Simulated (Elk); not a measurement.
# BaFeO3: spin-resolved bands and density of states

Wanted: the exchange-split electronic structure of BaFeO3.

Method: PBE with U = 4.50 eV on Fe d; all-electron APW+lo, Dirac cores, scalar-relativistic bands, in Elk 11.2.3 (patched build).

## 1. Starting point

The structure is cubic, space group Pm-3m (No. 221). The conventional cell has a = 3.952 Å, b = 3.952 Å, c = 3.952 Å, α = 90.00°, β = 90.00°, γ = 90.00°. Nearest to Ba lie 12 O at 2.79 Å. Nearest to Fe lie 6 O at 1.98 Å. O has 2 Fe at 1.98 Å and 4 Ba at 2.79 Å nearest. Farther neighbours and most contacts between anions are not listed.

The cell comes from a database of computed structures and need not be the stable phase.

## 2. The magnetic state

Bands and densities of states are read from a converged potential, so the magnetic state comes first.

This is the lowest of the starts that converged (ferro +).

Moments are seeded by fields in the spheres (the last three columns under atoms), set against the wanted direction and reduced each loop.

Contents of elk.in:

```
tasks
  0

xctype
  20

rgkmax
  7.0

nempty
  12

swidth
  0.001837

reducebf
  0.6

epsengy
  1e-05

maxscl
  100

lmaxi
  3

lmaxo
  10

lmaxapw
  10

spinpol
  .true.

sppath
  './'

avec
  7.46737877574 0.00000000000 0.00000000000
  0.00000000000 7.46737877574 0.00000000000
  0.00000000000 0.00000000000 7.46737877574

atoms
  3
  'Ba.in'
  1
  0.0000000000 0.0000000000 0.0000000000   0.000000 0.000000 0.000000
  'Fe.in'
  1
  0.5000000000 0.5000000000 0.5000000000   0.000000 0.000000 -0.400000
  'O.in'
  3
  0.0000000000 0.5000000000 0.5000000000   0.000000 0.000000 0.000000
  0.5000000000 0.0000000000 0.5000000000   0.000000 0.000000 0.000000
  0.5000000000 0.5000000000 0.0000000000   0.000000 0.000000 0.000000

ngridk
  6 6 6

dft+u
  1 1
  2 2 0.165372 0.000000
```

Command:

```sh
$ OMP_NUM_THREADS=4 elk
```

Numbers of over 12 decimals in the logs are rounded to 6 here.

What it wrote:

```text
┌─────────────────────────┐
│ Elk code version 11.2.3 │
└─────────────────────────┘

All units are atomic (Hartree, Bohr, etc.)

┌─────────────────────────────────────────────────┐
│ Ground-state run starting from atomic densities │
└─────────────────────────────────────────────────┘

Lattice vectors :
   7.467378776       0.000000000       0.000000000
   0.000000000       7.467378776       0.000000000
   0.000000000       0.000000000       7.467378776

Species : 1 (Ba)
 parameters loaded from : Ba.in
 name : barium
 nuclear charge    :   -56.00000000
 electronic charge :    56.00000000
 atomic mass :    250331.8071
 muffin-tin radius :    2.800000000
 number of radial points in muffin-tin :   1393
 inner part over the whole radius :   0.9950032293E-02
 number on inner part of muffin-tin    :    996
 approximate nuclear radius :   0.9171481901E-04
 number of mesh points to nuclear radius :    504
 atomic positions (lattice), magnetic fields (Cartesian) :
  1 :   0.00000000  0.00000000  0.00000000    0.00000000  0.00000000  0.00000000

Species : 2 (Fe)
 parameters loaded from : Fe.in
 name : iron
 nuclear charge    :   -26.00000000
 electronic charge :    26.00000000
 atomic mass :    101799.2075
 muffin-tin radius :    2.104965364
 number of radial points in muffin-tin :    993
 inner part over the whole radius :   0.9970748277E-02
 number on inner part of muffin-tin    :    698
 approximate nuclear radius :   0.7160107270E-04
 number of mesh points to nuclear radius :    334
 atomic positions (lattice), magnetic fields (Cartesian) :
  1 :   0.50000000  0.50000000  0.50000000    0.00000000  0.00000000 -0.40000000

Species : 3 (O)
 parameters loaded from : O.in
 name : oxygen
 nuclear charge    :   -8.000000000
 electronic charge :    8.000000000
 atomic mass :    29165.12205
 muffin-tin radius :    1.578724023
 number of radial points in muffin-tin :    593
 inner part over the whole radius :   0.9875172537E-02
 number on inner part of muffin-tin    :    406
 approximate nuclear radius :   0.5115538663E-04
 number of mesh points to nuclear radius :    174
 atomic positions (lattice), magnetic fields (Cartesian) :
  1 :   0.00000000  0.50000000  0.50000000    0.00000000  0.00000000  0.00000000
  2 :   0.50000000  0.00000000  0.50000000    0.00000000  0.00000000  0.00000000
  3 :   0.50000000  0.50000000  0.00000000    0.00000000  0.00000000  0.00000000

Total number of atoms per unit cell :    5
Total muffin-tin volume :    180.4662274
 ratio of muffin-tin to unit cell volume :   0.4334024844

Spin treatment :
 spin-polarised
 global magnetic field (Cartesian) :    0.000000000       0.000000000       0.000000000
 collinear magnetisation in z-direction

Number of Bravais lattice symmetries :   48
Number of crystal symmetries         :   48
Crystal has inversion symmetry
Real symmetric eigensolver will be used

k-point grid :      6     6     6
k-point offset :    0.000000000       0.000000000       0.000000000
k-point set is reduced with full crystal symmetry group
Total number of k-points :       20

Muffin-tin radius times maximum |G+k| :    7.000000000
 using average radius
Maximum |G+k| for APW functions       :    3.630277054
Maximum (1/2)|G+k|²                   :    6.589455743
Maximum |G| for potential and density :    12.00000000
Constant for pseudocharge density :    8
 order of it for each species :   15  15  15
 order of it for pair densities of each species (exact exchange by exxq0 0: 19) :   15  12   5
Radial integration step length :    1

G-vector grid sizes :     30    30    30
Number of G-vectors :    12149

Maximum angular momentum used for
 APW functions            :   10
 outer part of muffin-tin :   10
 inner part of muffin-tin :    3

Number of empty states         :     60
Total number of valence states :    176
Total number of core states    :     52

Third-order local-orbitals added for an l without core states : T
Total number of local-orbitals :     65

Exchange-correlation functional :     20     0     0
 Perdew-Burke-Ernzerhof, Phys. Rev. Lett. 77, 3865 (1996)
 gradient requirement :    1
 generalised gradient approximation (GGA)

DFT+U calculation
 fully localised limit (FLL)
 see Phys. Rev. B 52, R5467 (1995)
 species : 2 (Fe), l = 2, U =   0.16537200, J =   0.00000000

Smearing type :    3
 Fermi-Dirac
Smearing width :   0.1837000000E-02
Effective electronic temperature (K) :    580.0787206

Mixing type :    3
 Broyden mixing, J. Phys. A: Math. Gen. 17, L317 (1984)

Kohn-Sham potential initialised from atomic data

┌──────────────────────────────┐
│ Self-consistent loop started │
└──────────────────────────────┘

┌─────────────────┐
│ Loop number : 1 │
└─────────────────┘

Energies :
 Fermi                       :     0.165934
 sum of occupied eigenvalues :     -5865.3328809866
 electron kinetic            :      10197.557608964
 core electron kinetic       :      9748.5144195705
 Coulomb                     :     -19556.423655137
 Coulomb potential           :     -15700.080545876
 nuclear-nuclear             :     -1044.8784146535
 electron-nuclear            :     -21344.512156853
 Hartree                     :      2832.9669163693
 Madelung                    :     -11706.383382199
 xc potential                :     -362.62291718344
 xc effective B-field        :    -0.275623
 external B-field            :      0.000000
 exchange                    :     -274.77296419621
 correlation                 :     -5.063442
 DFT+U                       :     0.271010
 electron entropic           :    -0.37978188844230E-03
 total energy                :     -9638.4318217884
 (external B-field energy excluded from total)

Density of states at Fermi energy :    35.99495196
 (states/Hartree/unit cell)

Estimated indirect band gap :   0.1381191682E-03
 from k-point 2 to k-point 16
Estimated direct band gap   :   0.3144700463E-02
 at k-point 3

Charges :
 core                        :    52.00000000
 valence                     :    54.00000000
 interstitial                :    6.771880690
 muffin-tins (core leakage)
  species : 1 (Ba)
   atom 1                    :    53.66346369     (  0.5223635007E-05)
  species : 2 (Fe)
   atom 1                    :    22.88026379     ( -0.2182828336E-06)
  species : 3 (O)
   atom 1                    :    7.561463943     ( -0.1298781322E-06)
   atom 2                    :    7.561463943     ( -0.1298781322E-06)
   atom 3                    :    7.561463943     ( -0.1298781322E-06)
 total in muffin-tins        :    99.22811931
 total calculated charge     :    105.9999970
 total charge                :    106.0000000
 error                       :   0.3016252734E-05

Moments :
 interstitial                :   0.2266468784
 muffin-tins
  species : 1 (Ba)
   atom 1                    :   0.9415990719E-02
  species : 2 (Fe)
   atom 1                    :    3.525812978
  species : 3 (O)
   atom 1                    :   0.5583466858E-01
   atom 2                    :   0.5583466858E-01
   atom 3                    :   0.5583466858E-01
 total in muffin-tins        :    3.702732975
 total moment                :    3.929379853

[... earlier loops left out ...]

┌──────────────────┐
│ Loop number : 26 │
└──────────────────┘

Energies :
 Fermi                       :     0.262778
 sum of occupied eigenvalues :     -5850.9462241148
 electron kinetic            :      10203.669037601
 core electron kinetic       :      9747.9891811872
 Coulomb                     :     -19561.953685174
 Coulomb potential           :     -15689.831962411
 nuclear-nuclear             :     -1044.8784146535
 electron-nuclear            :     -21365.490123008
 Hartree                     :      2848.4148524873
 Madelung                    :     -11717.037703969
 xc potential                :     -364.46696939974
 xc effective B-field        :    -0.316330
 external B-field            :      0.000000
 exchange                    :     -274.94402257934
 correlation                 :     -5.085645
 DFT+U                       :     0.363873
 electron entropic           :    -0.39365641247829E-03
 total energy                :     -9637.9508361103
 (external B-field energy excluded from total)

Density of states at Fermi energy :    34.15505463
 (states/Hartree/unit cell)

Estimated indirect band gap :   0.9067655555E-03
 from k-point 19 to k-point 20
Estimated direct band gap   :   0.7529511764E-02
 at k-point 20

Charges :
 core                        :    52.00000000
 valence                     :    54.00000000
 interstitial                :    6.982108805
 muffin-tins (core leakage)
  species : 1 (Ba)
   atom 1                    :    53.82256771     (  0.5110956828E-05)
  species : 2 (Fe)
   atom 1                    :    24.02454687     ( -0.2182839012E-06)
  species : 3 (O)
   atom 1                    :    7.056925538     ( -0.1260580267E-06)
   atom 2                    :    7.056925538     ( -0.1260580267E-06)
   atom 3                    :    7.056925538     ( -0.1260580267E-06)
 total in muffin-tins        :    99.01789119
 total calculated charge     :    105.9999946
 total charge                :    106.0000000
 error                       :   0.5441597352E-05

Moments :
 interstitial                :   0.1160839650
 muffin-tins
  species : 1 (Ba)
   atom 1                    :   0.1000881585E-01
  species : 2 (Fe)
   atom 1                    :    3.819527359
  species : 3 (O)
   atom 1                    :   0.4409863778E-01
   atom 2                    :   0.4409863778E-01
   atom 3                    :   0.4409863778E-01
 total in muffin-tins        :    3.961832088
 total moment                :    4.077916053

┌──────────────────────────────┐
│ Self-consistent loop stopped │
└──────────────────────────────┘

Wrote STATE.OUT
```

Wall time 9 min (4 threads of Arm Neoverse V1, shared host); peak memory 0.74 GiB; 34 min of CPU time.

Spin moment in the muffin-tin sphere by atom:

| atom | spin moment in the muffin-tin sphere (μB) |
| --- | --- |
| Ba1 | 0.01 |
| Fe2 | 3.82 |
| O3 | 0.04 |
| O4 | 0.04 |
| O5 | 0.04 |

Numbers from this step:

| Property | Result |
| --- | --- |
| density of states at the Fermi level | 1.255 states/eV/cell |
| moment between the spheres | 0.1161 μB |
| magnetization | 4.078 μB |
| final state | ferromagnetic |

## 3. Levels along a path and on the mesh

The potential is kept. Point names follow a standard table for this cell's lattice and can differ from other conventions. The density of states is interpolated from the levels on the mesh (so its value at the Fermi level can differ from the smeared one of the ground-state run), and the bands are solved anew along a path of special points.

elk.in, as its differences from that of step 2:

```diff
@@ -1,3 +1,7 @@
 tasks
-  0
+  10
+  20
+  15
+  33
+  73
 
@@ -51,3 +55,3 @@
   1
-  0.5000000000 0.5000000000 0.5000000000   0.000000 0.000000 -0.400000
+  0.5000000000 0.5000000000 0.5000000000   0.000000 0.000000 -0.000400
   'O.in'
@@ -64 +68,22 @@
   2 2 0.165372 0.000000
+
+wplot
+  300 60 1
+  -0.35000 0.25000
+
+plot1d
+  7 84
+  0.00000000 0.00000000 0.00000000
+  0.00000000 0.50000000 0.00000000
+  0.50000000 0.50000000 0.00000000
+  0.00000000 0.00000000 0.00000000
+  0.50000000 0.50000000 0.50000000
+  0.00000000 0.50000000 0.00000000
+  0.50000000 0.50000000 0.50000000
+
+plot3d
+  0 0 0
+  1 0 0
+  0 1 0
+  0 0 1
+  20 20 20
```

Command:

```sh
$ OMP_NUM_THREADS=4 elk
```

What it wrote:

```text
┌─────────────────────────────────┐
│ Elk code version 11.2.3 started │
└─────────────────────────────────┘

Info(readinput): the functional depends on the density's gradient
 muffin-tin radial points multiplied by    2.00000
 (not where nrmtscf is given)

┌───────────────────┐
│ Current task : 10 │
└───────────────────┘
Info(checkmt): changed muffin-tin radius of species 2 (Fe) from   2.4000 to   2.1050
Info(checkmt): changed muffin-tin radius of species 3 (O) from   1.8000 to   1.5787

Info(writedos):
 Total density of states written to TDOS.OUT

 Partial density of states written to PDOS_Sss_Aaaaa.OUT
 for all species and atoms

 Spin-quantisation axis :    0.000000000       0.000000000       1.000000000

 Eigenvalues of a random matrix symmetrised with the site
 symmetries in the Yₗₘ basis written to ELMIREP.OUT for all
 species and atoms. Degenerate eigenvalues correspond to
 irreducible representations of each site symmetry group

 Interstitial density of states written to IDOS.OUT

 Fermi energy is at zero in plots

 DOS units are states/Hartree/unit cell

┌───────────────────┐
│ Current task : 20 │
└───────────────────┘

Info(bandstr):
 Band structure plot written to BAND.OUT

 Fermi energy is at zero in plot

 Vertex location lines written to BANDLINES.OUT

┌───────────────────┐
│ Current task : 15 │
└───────────────────┘

Info(writelsj):
 muffin-tin L, S and J expectation values written to LSJ.OUT

┌───────────────────┐
│ Current task : 33 │
└───────────────────┘

Info(rhoplot): 3D density plot written to RHO3D.OUT

┌───────────────────┐
│ Current task : 73 │
└───────────────────┘

Info(vecplot):
 3D magnetisation density written to MAG3D.OUT

┌──────────────────┐
│ Elk code stopped │
└──────────────────┘
```

Elapsed: 2.3 min, on 4 threads; peak memory 1.5 GiB; 8.1 min of CPU time.

Electronic bands along the path, in eV, zero at the Fermi level; # counts the bands kept:

| point | up #10 | up #11 | up #13 | up #14 | down #6 | down #7 | down #8 | down #9 |
| --- | --- | --- | --- | --- | --- | --- | --- | --- |
| Γ | -1.33 | -1.33 | -0.31 | -0.31 | -1.14 | -0.22 | -0.22 | -0.22 |
| 0.45 of the way | -1.33 | -1.33 | -0.48 | -0.48 | -1.49 | -1.14 | -0.59 | -0.59 |
| X | -1.09 | -1.09 | -0.80 | -0.80 | -1.75 | -1.75 | -1.02 | -1.02 |
| 0.55 of the way | -1.30 | -1.29 | -0.51 | 0.81 | -1.85 | -1.29 | -1.11 | -0.41 |
| M | -1.53 | -1.03 | -0.25 | 1.59 | -2.62 | -0.84 | -0.84 | -0.05 |
| halfway | -1.44 | -1.43 | -0.75 | 0.33 | -1.58 | -1.20 | -1.01 | -0.47 |
| Γ | -1.33 | -1.33 | -0.31 | -0.31 | -1.14 | -0.22 | -0.22 | -0.22 |
| halfway | -1.25 | -1.25 | 0.22 | 0.22 | -2.24 | -0.71 | -0.71 | -0.59 |
| R | -0.18 | -0.18 | 1.62 | 1.62 | -2.16 | 0.02 | 0.02 | 0.02 |
| halfway | -1.30 | -0.78 | 0.02 | 0.82 | -2.12 | -0.93 | -0.61 | -0.49 |
| X | -1.09 | -1.09 | -0.80 | -0.80 | -1.75 | -1.75 | -1.02 | -1.02 |
| 0.53 of the way | -1.26 | -0.74 | 0.16 | 0.91 | -2.16 | -0.86 | -0.55 | -0.42 |
| R | -0.18 | -0.18 | 1.62 | 1.62 | -2.16 | 0.02 | 0.02 | 0.02 |

The density of states has structure finer than the step of the table below, so its rows give means over 1 eV, whole bins alone (the curve runs from -9.52 to 6.75 eV). Peaks (eV: height): up -9.3: 4.11, -6.5: 9.58, -1.4: 7.02, -0.5: 3.19; down -9.3: 4.22, -3.6: 5.42, -2.2: 4.47, 2.4: 5.22; Ba1 p up -9.3: 3.48; Ba1 p down -9.3: 3.62; Fe2 d up -6.4: 8.05.

Table of density of states by energy, zero at the Fermi level; means over each step; 7 of 8 lines; values in states/eV/cell:

| energy (eV) | up | down | Ba1 p up | Ba1 p down | Fe2 d up | Fe2 d down | O3 p up |
| --- | --- | --- | --- | --- | --- | --- | --- |
| -9 | 0.942 | 1.12 | 0.792 | 0.953 | 0.0114 | 0.00172 | 0.00422 |
| -8 | 0.00298 | 0 | 0 | 0 | 0.00210 | 0 | 1.9e-4 |
| -7 | 2.53 | 0 | 0.0429 | 0 | 1.84 | 0 | 0.110 |
| -6 | 2.38 | 0.103 | 0.0674 | 4.8e-5 | 1.89 | 0.00180 | 0.0556 |
| -5 | 0.417 | 0.738 | 0.00142 | 0.00207 | 0.140 | 0.0578 | 0.0457 |
| -4 | 0.636 | 2.01 | 0.00905 | 0.0251 | 0.0246 | 0.328 | 0.108 |
| -3 | 0.563 | 0.937 | 0.00823 | 0.0304 | 0.125 | 0.0873 | 0.0839 |
| -2 | 1.87 | 2.13 | 0.0387 | 0.100 | 0.208 | 0.229 | 0.328 |
| -1 | 3.78 | 2.43 | 0.115 | 0.0614 | 0.231 | 0.0784 | 0.793 |
| 0 | 1.22 | 0.651 | 0.0152 | 0.00853 | 0.122 | 0.00746 | 0.273 |
| 1 | 0.581 | 0.156 | 7.5e-4 | 4.2e-5 | 0.158 | 0.128 | 0.112 |
| 2 | 0.0180 | 2.77 | 0 | 0.00409 | 0.00550 | 2.20 | 0.00382 |
| 3 | 0 | 1.24 | 0 | 0.00287 | 0 | 0.947 | 0 |
| 4 | 0 | 0.646 | 0 | 5.0e-5 | 0 | 0.439 | 0 |
| 5 | 6.0e-4 | 0.186 | 0 | 0 | 0 | 0.122 | 0 |
| 6 | 0.126 | 0.111 | 4.4e-4 | 3.8e-4 | 9.1e-5 | 3.0e-4 | 0.00177 |

## 4. Summary of results

| Property | Result |
| --- | --- |
| state | ferromagnetic |
| largest moment | 3.82 μB |

What this shows: Right at the Fermi level (the table gives means over its steps) the density of states is 0.86 states/eV a cell for spin up and 0.15 for spin down. Within the window shown, the centres of the Fe2 d states of the two spins lie 7.1 eV apart, a rough measure of the splitting of the spins, to which the U adds. The state is the lowest of the starts that converged; no opposed start was among them. These are Kohn–Sham levels without spin–orbit coupling. Under a U a part-filled d shell can order its orbitals; no such lower state was searched for, and the cell's symmetry can forbid it.

[Logs and program files are shortened in this print: banners, set-up blocks, solver, clock and traceback lines can be left out without a mark of their own.]

[Logs are printed without paths, hosts, clocks, repeated set-up lines and the standing remarks that a program may print on its own settings, such as how far it seeks lower states.]

[Hosts, paths, dates, database ids (printed as entryN), source tags and the programs' standing remarks are cut or masked in the printed files.]

[Where a cell is said to come from a database of computed structures, the database is the Materials Project.]
